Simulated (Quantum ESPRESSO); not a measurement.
# Angle-resolved view of the (100) face of bcc Be (8-atom slab), part 7 of 8

Aim: the bands that angle-resolved photoemission would see on the (100) face of bcc Be (8-atom slab), and the vacuum level.

Quantum ESPRESSO 7.5; DFT, PBEsol, plane waves, ultrasoft GBRV pseudopotentials, scalar-relativistic.

So far. Step 2 (The crystal that the slab is cut from): The run ends at a pressure of -1.94 GPa. Step 6 (Projected DOS and spectra): The DOS rests on a finite mesh, so a small value at the Fermi level is uncertain. At the Fermi level the DOS is 1.04 states/eV a cell, and on the broadened curves Be 2p holds 87 % of the total there.

This is not the structure that Be takes at ambient pressure and room temperature (hexagonal, No. 194); it is a model or a phase of other conditions.

### 7. Bands by layer (continued)

Peaks of A(k,E) at the labelled points: for each region the eleven nearest the zero at most, each over 6 % of that point's highest, and the highest may be left out; weight and spread sum the levels within three half widths or 0.3 eV, so near peaks share levels. Peaks of the spectral function, the first 40 of 48 rows:

```
point  weight on  E (eV)  A (1/eV)  weight near the peak  rms spread of levels (eV)
    M      total    -4.7     3.378                     2                          0
    M      total    -3.8     3.417                     2                          0
    M      total   -2.34      3.34                     2                          0
    M      total   -0.26     3.668                     2                          0
    M      total    0.68     8.721                     6                      0.072
    M        top    -4.7     0.819                 0.464                          0
    M        top    -3.8     1.449                 0.872                          0
    M        top   -2.34      1.12                 0.669                          0
    M        top   -0.26     1.236                 0.685                          0
    M        top    0.66     2.492                 1.707                      0.073
    M     middle    -4.7      1.74                 1.072                          0
    M     middle   -3.82     0.521                 0.257                          0
    M     middle   -2.34     1.101                 0.662                          0
    M     middle   -0.26     1.197                  0.63                          0
    M     middle     0.7     3.778                 2.586                      0.068
    Γ      total   -6.12     1.615                     1                          0
    Γ      total    -4.1     1.629                     1                          0
    Γ      total   -2.04     1.633                     1                          0
    Γ      total    0.04     1.637                     1                          0
    Γ      total    2.04     1.684                     1                          0
    Γ        top   -6.12     0.643                 0.398                          0
    Γ        top    -4.1     0.614                 0.377                          0
    Γ        top   -2.04     0.633                 0.388                          0
    Γ        top    0.04     0.696                 0.428                          0
    Γ        top    2.04     0.536                 0.322                          0
    Γ     middle   -6.12     0.329                 0.203                          0
    Γ     middle    -4.1     0.399                 0.246                          0
    Γ     middle   -2.04     0.362                 0.223                          0
    Γ     middle    0.04     0.231                 0.139                          0
    Γ     middle    2.04     0.451                 0.279                          0
    X      total   -7.32     3.525                     2                          0
    X      total   -6.68     3.622                     2                          0
    X      total   -5.74     3.436                     2                          0
    X      total    -4.3     3.288                     2                          0
    X      total    0.34     3.234                     2                          0
    X      total    2.02     3.236                     2                          0
    X        top   -7.32     0.818                 0.428                          0
    X        top   -6.68     1.441                 0.838                          0
    X        top   -5.74     0.954                 0.539                          0
    X        top    -4.3     1.407                 0.864                          0
```

States with weight above 0.08 nearest the zero at M of the zone, within the window kept, -7.9 to 2.2 eV (levels that the program groups as degenerate share a row):

```
E (eV)  weight, total  weight, top  weight, middle
 -4.71           2.00         0.46            1.07
 -3.81           2.00         0.87            0.26
 -2.34           2.00         0.67            0.66
 -0.26           2.00         0.69            0.63
  0.59           2.00         0.71            0.57
  0.68           2.00         0.51            0.99
  0.77           2.00         0.49            1.02
```

States with weight above 0.08 nearest the zero at Γ of the zone, within the window kept, -7.9 to 2.2 eV (levels that the program groups as degenerate share a row):

```
E (eV)  weight, total  weight, top  weight, middle
 -6.12           1.00         0.40            0.20
 -4.09           1.00         0.38            0.25
 -2.04           1.00         0.39            0.22
  0.03           1.00         0.43            0.14
  2.04           1.00         0.32            0.28
```

States with weight above 0.08 nearest the zero at X of the zone, within the window kept, -7.9 to 2.2 eV (levels that the program groups as degenerate share a row):

```
E (eV)  weight, total  weight, top  weight, middle
 -7.33           2.00         0.43            1.15
 -6.68           2.00         0.84            0.32
 -5.74           2.00         0.54            0.92
 -4.30           2.00         0.86            0.27
  0.35           2.00         0.90            0.20
  2.02           2.00         0.55            0.90
```

### 8. Other settings: self-consistent run: ecutwfc = 60

This step: DFT, PBEsol, plane waves, ultrasoft GBRV pseudopotentials, scalar-relativistic; changed: ecutwfc = 60 (Quantum ESPRESSO 7.5).

Some settings are changed to see whether the read-outs move.

Input file scf.in:

```
&control
  calculation = 'scf'
  prefix = 'pes'
  outdir = './tmp'
  pseudo_dir = './pp'
  tprnfor = .true.
/
&system
  ibrav = 0
  nat = 8
  ntyp = 1
  ecutwfc = 60.0
  ecutrho = 300.0
  occupations = 'smearing'
  nbnd = 24
  smearing = 'fd'
  degauss = 0.00367
/
&electrons
  conv_thr = 4.8e-08
  mixing_beta = 0.3
  electron_maxstep = 120
  mixing_mode = 'local-TF'
/
ATOMIC_SPECIES
Be 9.0122 be_pbesol_v1.4.uspp.F.UPF
CELL_PARAMETERS angstrom
 2.506242000 0.000000000 0.000000000
 0.000000000 2.506242000 0.000000000
 0.000000000 0.000000000 21.771847040
ATOMIC_POSITIONS crystal
Be 1.000000000 1.000000000 0.699693630
Be 0.500000000 0.500000000 0.644725230
Be 1.000000000 1.000000000 0.586709830
Be 0.500000000 0.500000000 0.528778470
Be 1.000000000 1.000000000 0.471221530
Be 0.500000000 0.500000000 0.413290170
Be 1.000000000 1.000000000 0.355274770
Be 0.500000000 0.500000000 0.300306370
K_POINTS automatic
14 14 1 0 0 0
```

Command:

```
$ OMP_NUM_THREADS=1 mpirun -n 4 pw.x -nk 4 -in scf.in > scf.out
```

The program printed:

```text
[banner, memory and clock lines left out]
Program PWSCF v.7.5 starts

          URL

     Message from routine setup:
     using ibrav=0 with symmetry is DISCOURAGED, use correct ibrav instead

     G-vector sticks info

     bravais-lattice index     =            0
     lattice parameter (alat)  =       4.7361  a.u.
     unit-cell volume          =     922.8644 (a.u.)^3
     number of atoms/cell      =            8
     number of atomic types    =            1
     number of electrons       =        32.00
     number of Kohn-Sham states=           24
     kinetic-energy cutoff     =      60.0000  Ry
     charge density cutoff     =     300.0000  Ry
     scf convergence threshold =      4.8E-08
     mixing beta               =       0.3000
     number of iterations used =            8  local-TF  mixing
     Exchange-correlation= SLA  PW   PSX  PSC
                           (   1   4  10   8   0   0   0)

     celldm(1)=   4.736111  celldm(2)=   0.000000  celldm(3)=   0.000000
     celldm(4)=   0.000000  celldm(5)=   0.000000  celldm(6)=   0.000000

     crystal axes: (cart. coord. in units of alat)
               a(1) = (   1.000000   0.000000   0.000000 )
               a(2) = (   0.000000   1.000000   0.000000 )
               a(3) = (   0.000000   0.000000   8.687049 )

     reciprocal axes: (cart. coord. in units 2 pi/alat)
               b(1) = (  1.000000  0.000000  0.000000 )
               b(2) = (  0.000000  1.000000  0.000000 )
               b(3) = (  0.000000  0.000000  0.115114 )

     PseudoPot. # 1 for Be read from file:
     ./pp/be_pbesol_v1.4.uspp.F.UPF
     Pseudo is Ultrasoft, Zval =  4.0
     Generated by new atomic code, or converted to UPF format
     Using radial grid of  769 points,  6 beta functions with:
                l(1) =   0
                l(2) =   0
                l(3) =   0
                l(4) =   1
                l(5) =   1
                l(6) =   2
     Q(r) pseudized with 10 coefficients,  rinner =    1.000   1.000   1.000
                                                       1.000   1.000

     atomic species   valence    mass     pseudopotential
     Be                4.00     9.01220     Be( 1.00)

     16 Sym. Ops., with inversion, found ( 8 have fractional translation)

   Cartesian axes

     site n.     atom                  positions (alat units)
         1        Be     tau(   1) = (   1.0000000   1.0000000   6.0782728  )
         2        Be     tau(   2) = (   0.5000000   0.5000000   5.6007597  )
         3        Be     tau(   3) = (   1.0000000   1.0000000   5.0967770  )
         4        Be     tau(   4) = (   0.5000000   0.5000000   4.5935245  )
         5        Be     tau(   5) = (   1.0000000   1.0000000   4.0935245  )
         6        Be     tau(   6) = (   0.5000000   0.5000000   3.5902720  )
         7        Be     tau(   7) = (   1.0000000   1.0000000   3.0862893  )
         8        Be     tau(   8) = (   0.5000000   0.5000000   2.6087761  )

     number of k points=    36  Fermi-Dirac smearing, width (Ry)=  0.0037
                       cart. coord. in units 2pi/alat
        k(    1) = (   0.0000000   0.0000000   0.0000000), wk =   0.0102041
        k(    2) = (   0.0000000   0.0714286   0.0000000), wk =   0.0408163
        k(    3) = (   0.0000000   0.1428571   0.0000000), wk =   0.0408163
        k(    4) = (   0.0000000   0.2142857   0.0000000), wk =   0.0408163
        k(    5) = (   0.0000000   0.2857143   0.0000000), wk =   0.0408163
        k(    6) = (   0.0000000   0.3571429   0.0000000), wk =   0.0408163
        k(    7) = (   0.0000000   0.4285714   0.0000000), wk =   0.0408163
        k(    8) = (   0.0000000  -0.5000000   0.0000000), wk =   0.0204082
        k(    9) = (   0.0714286   0.0714286   0.0000000), wk =   0.0408163
        k(   10) = (   0.0714286   0.1428571   0.0000000), wk =   0.0816327
        k(   11) = (   0.0714286   0.2142857   0.0000000), wk =   0.0816327
        k(   12) = (   0.0714286   0.2857143   0.0000000), wk =   0.0816327
        k(   13) = (   0.0714286   0.3571429   0.0000000), wk =   0.0816327
        k(   14) = (   0.0714286   0.4285714   0.0000000), wk =   0.0816327
        k(   15) = (   0.0714286  -0.5000000   0.0000000), wk =   0.0408163
        k(   16) = (   0.1428571   0.1428571   0.0000000), wk =   0.0408163
[...]
k(   29) = (   0.2857143   0.4285714   0.0000000), wk =   0.0816327
        k(   30) = (   0.2857143  -0.5000000   0.0000000), wk =   0.0408163
        k(   31) = (   0.3571429   0.3571429   0.0000000), wk =   0.0408163
        k(   32) = (   0.3571429   0.4285714   0.0000000), wk =   0.0816327
        k(   33) = (   0.3571429  -0.5000000   0.0000000), wk =   0.0408163
        k(   34) = (   0.4285714   0.4285714   0.0000000), wk =   0.0408163
        k(   35) = (   0.4285714  -0.5000000   0.0000000), wk =   0.0408163
        k(   36) = (  -0.5000000  -0.5000000   0.0000000), wk =   0.0102041

     Dense  grid:    80907 G-vectors     FFT dimensions: (  30,  30, 240)

     Smooth grid:    57975 G-vectors     FFT dimensions: (  24,  24, 216)

     Initial potential from superposition of free atoms

     starting charge      31.9987, renormalised to      32.0000

     negative rho (up, down):  2.307E-06 0.000E+00
     Starting wfcs are   40 randomized atomic wfcs

     per-process dynamical memory:    86.9 Mb

     Self-consistent Calculation

     iteration #  1     ecut=    60.00 Ry     beta= 0.30
     Davidson diagonalization with overlap
     ethr =  1.00E-02,  avg # of iterations =  2.0

     total energy              =    -224.72298095 Ry
     estimated scf accuracy    <       0.87666544 Ry

     iteration #  2     ecut=    60.00 Ry     beta= 0.30
     Davidson diagonalization with overlap
     ethr =  2.74E-03,  avg # of iterations =  1.0

     total energy              =    -224.56688415 Ry
     estimated scf accuracy    <       0.64107543 Ry

     iteration #  3     ecut=    60.00 Ry     beta= 0.30
     Davidson diagonalization with overlap
     ethr =  2.00E-03,  avg # of iterations =  2.3

     total energy              =    -224.63689055 Ry
     estimated scf accuracy    <       0.03744782 Ry

     iteration #  4     ecut=    60.00 Ry     beta= 0.30
     Davidson diagonalization with overlap
     ethr =  1.17E-04,  avg # of iterations =  4.2

     total energy              =    -224.63183678 Ry
     estimated scf accuracy    <       0.03009316 Ry

     iteration #  5     ecut=    60.00 Ry     beta= 0.30
     Davidson diagonalization with overlap
     ethr =  9.40E-05,  avg # of iterations =  3.3

[...]
iteration #  8     ecut=    60.00 Ry     beta= 0.30
     Davidson diagonalization with overlap
     ethr =  1.61E-05,  avg # of iterations =  6.5

     negative rho (up, down):  1.711E-03 0.000E+00

     total energy              =    -224.62869387 Ry
     estimated scf accuracy    <       0.00735004 Ry

     iteration #  9     ecut=    60.00 Ry     beta= 0.30
     Davidson diagonalization with overlap
     ethr =  1.61E-05,  avg # of iterations =  5.1

     negative rho (up, down):  5.040E-03 0.000E+00

     total energy              =    -224.63006294 Ry
     estimated scf accuracy    <       0.00426302 Ry

     iteration # 10     ecut=    60.00 Ry     beta= 0.30
     Davidson diagonalization with overlap
     ethr =  1.33E-05,  avg # of iterations =  3.0

     negative rho (up, down):  8.021E-05 0.000E+00

     total energy              =    -224.63012874 Ry
     estimated scf accuracy    <       0.00072629 Ry

     iteration # 11     ecut=    60.00 Ry     beta= 0.30
     Davidson diagonalization with overlap
     ethr =  2.27E-06,  avg # of iterations =  5.1

     negative rho (up, down):  1.056E-04 0.000E+00

     total energy              =    -224.63020290 Ry
     estimated scf accuracy    <       0.00000637 Ry

     iteration # 12     ecut=    60.00 Ry     beta= 0.30
     Davidson diagonalization with overlap
     ethr =  1.99E-08,  avg # of iterations =  2.5

     negative rho (up, down):  2.659E-06 0.000E+00

     total energy              =    -224.63020399 Ry
     estimated scf accuracy    <       0.00000117 Ry

     iteration # 13     ecut=    60.00 Ry     beta= 0.30
     Davidson diagonalization with overlap
     ethr =  3.67E-09,  avg # of iterations =  3.1

     negative rho (up, down):  5.865E-06 0.000E+00

     total energy              =    -224.63020484 Ry
     estimated scf accuracy    <       0.00000023 Ry

     iteration # 14     ecut=    60.00 Ry     beta= 0.30
     Davidson diagonalization with overlap
     ethr =  7.08E-10,  avg # of iterations =  3.2

     negative rho (up, down):  2.476E-07 0.000E+00

     End of self-consistent calculation

          k = 0.0000 0.0000 0.0000 (  7169 PWs)   bands (ev):

   -97.7307 -97.7307 -97.0860 -97.0854 -96.9986 -96.9753 -96.7365 -96.7365
    -9.1034  -8.3504  -7.1178  -5.4345  -3.4667  -1.4412   0.6116   2.6868
     4.6947   5.9350   6.2466   7.1235   7.1235   7.9393   7.9692   7.9692

          k = 0.0000 0.0714 0.0000 (  7213 PWs)   bands (ev):

   -97.7306 -97.7306 -97.0858 -97.0853 -96.9983 -96.9755 -96.7365 -96.7365
    -9.0143  -8.2619  -7.0306  -5.3487  -3.3822  -1.3586   0.6895   2.7585
     4.7604   6.0231   6.0467   6.4983   7.1367   7.2371   8.0605   8.0812

          k = 0.0000 0.1429 0.0000 (  7219 PWs)   bands (ev):

   -97.7303 -97.7303 -97.0852 -97.0848 -96.9974 -96.9763 -96.7363 -96.7363
    -8.7467  -7.9964  -6.7693  -5.0931  -3.1340  -1.1244   0.8851   2.8386
     4.3746   4.6436   5.8479   6.4371   6.7780   6.8633   7.5775   8.4042

          k = 0.0000 0.2143 0.0000 (  7232 PWs)   bands (ev):

   -97.7298 -97.7298 -97.0844 -97.0840 -96.9959 -96.9775 -96.7359 -96.7359
    -8.2994  -7.5533  -6.3355  -4.6742  -2.7413  -0.7975   0.9650   1.8047
     3.5466   3.6896   5.3752   5.9500   6.8604   7.2093   7.3580   8.1426

          k = 0.0000 0.2857 0.0000 (  7248 PWs)   bands (ev):

   -97.7294 -97.7294 -97.0835 -97.0832 -96.9939 -96.9792 -96.7356 -96.7356
    -7.6706  -6.9323  -5.7329  -4.1075  -2.2561  -0.5793   0.0292   0.2378
     3.1253   3.2220   5.0691   5.3115   6.8324   7.4957   7.8559   8.2386

          k = 0.0000 0.3571 0.0000 (  7254 PWs)   bands (ev):

   -97.7289 -97.7289 -97.0826 -97.0825 -96.9916 -96.9813 -96.7353 -96.7353
[...]
k = 0.0000 0.4286 0.0000 (  7266 PWs)   bands (ev):

[...]
k = 0.0000-0.5000 0.0000 (  7228 PWs)   bands (ev):

[...]
k = 0.0714 0.0714 0.0000 (  7207 PWs)   bands (ev):

[...]
k = 0.0714 0.1429 0.0000 (  7217 PWs)   bands (ev):

[...]
k = 0.0714 0.2143 0.0000 (  7223 PWs)   bands (ev):

[...]
k = 0.0714 0.2857 0.0000 (  7247 PWs)   bands (ev):

[...]
k = 0.0714 0.3571 0.0000 (  7248 PWs)   bands (ev):

[...]
k = 0.0714 0.4286 0.0000 (  7244 PWs)   bands (ev):

[...]
k = 0.0714-0.5000 0.0000 (  7234 PWs)   bands (ev):

[...]
k = 0.1429 0.1429 0.0000 (  7218 PWs)   bands (ev):

[...]
k = 0.1429 0.2143 0.0000 (  7227 PWs)   bands (ev):

[...]
k = 0.1429 0.2857 0.0000 (  7227 PWs)   bands (ev):

[...]
k = 0.1429-0.5000 0.0000 (  7234 PWs)   bands (ev):

[...]
k = 0.2143 0.3571 0.0000 (  7240 PWs)   bands (ev):

[...]
k = 0.2143 0.4286 0.0000 (  7252 PWs)   bands (ev):

[...]
k = 0.2143-0.5000 0.0000 (  7248 PWs)   bands (ev):

[...]
k = 0.2857 0.2857 0.0000 (  7270 PWs)   bands (ev):

[...]
k = 0.2857 0.3571 0.0000 (  7265 PWs)   bands (ev):

[...]
k = 0.2857 0.4286 0.0000 (  7243 PWs)   bands (ev):

[...]
k = 0.2857-0.5000 0.0000 (  7228 PWs)   bands (ev):

[...]
k = 0.3571 0.3571 0.0000 (  7248 PWs)   bands (ev):

[...]
k = 0.3571 0.4286 0.0000 (  7267 PWs)   bands (ev):

[...]
k = 0.3571-0.5000 0.0000 (  7282 PWs)   bands (ev):

[...]
k = 0.4286 0.4286 0.0000 (  7308 PWs)   bands (ev):

[...]
-3.0236  -2.2102  -1.8173  -0.9210  -0.9141   0.5474   0.7891   2.4435
     2.6253   3.2191   3.5601   3.5707   4.7244   5.0508   5.2295   5.6916

          k = 0.4286-0.5000 0.0000 (  7304 PWs)   bands (ev):

   -97.7267 -97.7267 -97.0799 -97.0799 -96.9844 -96.9844 -96.7331 -96.7331
    -2.2820  -2.2820  -1.4197  -1.4197  -0.0348  -0.0348   1.7844   1.7844
     3.6582   3.6582   3.7365   3.7365   3.7644   3.7644   5.0289   5.0289

          k =-0.5000-0.5000 0.0000 (  7304 PWs)   bands (ev):

   -97.7266 -97.7266 -97.0798 -97.0798 -96.9843 -96.9843 -96.7330 -96.7330
    -2.0519  -2.0519  -1.1550  -1.1550   0.3142   0.3142   2.3935   2.3935
     3.2459   3.2459   3.3307   3.3307   3.4225   3.4225   4.9996   4.9996

     the Fermi energy is     2.6554 ev

!    total energy              =    -224.63020494 Ry
     estimated scf accuracy    <       0.00000002 Ry
     smearing contrib. (-TS)   =      -0.00056700 Ry
     internal energy E=F+TS    =    -224.62963794 Ry

     The total energy is F=E-TS. E is the sum of the following terms:
     one-electron contribution =   -1274.75526890 Ry
     hartree contribution      =     604.30476908 Ry
     xc contribution           =     -39.51174552 Ry
     ewald contribution        =     485.33260739 Ry

     convergence has been achieved in  14 iterations

     Forces acting on atoms (cartesian axes, Ry/au):

     atom    1 type  1   force =     0.00000000    0.00000000   -0.00328952
     atom    2 type  1   force =     0.00000000    0.00000000   -0.00236011
     atom    3 type  1   force =     0.00000000    0.00000000   -0.00067665
     atom    4 type  1   force =     0.00000000    0.00000000    0.00189057
     atom    5 type  1   force =     0.00000000    0.00000000   -0.00189057
     atom    6 type  1   force =     0.00000000    0.00000000    0.00067665
     atom    7 type  1   force =     0.00000000    0.00000000    0.00236011
     atom    8 type  1   force =     0.00000000    0.00000000    0.00328952

     Total force =     0.006391     Total SCF correction =     0.000419

     XML data file, charge density, pseudopotentials, collected wavefunctions

                                        0.00s GPU  (     630 calls)
```

Elapsed: 30 s, on 4 MPI ranks of Intel Xeon 6975P-C (Granite Rapids), shared host; 2 min of CPU time.

This step gave:

```
free energy  : -3056.2496 eV
Fermi energy : 2.655 eV
```

Against step 4 (now cutoff 816.3 eV and other density grid), the free energy moves by -2.4 meV an atom.

[end of part 7 of 8]

[Logs are printed without paths, hosts, clocks, repeated set-up lines and the standing remarks that a program may print on its own settings, such as how far it seeks lower states.]

[Hosts, paths, dates, database ids (printed as entryN), source tags and the programs' standing remarks are cut or masked in the printed files.]

[Maps of the electrostatic potential energy from the unnamed code leave out the sawtooth potential of an applied field or a dipole correction, so their vacuum need not be flat; work functions include it.]
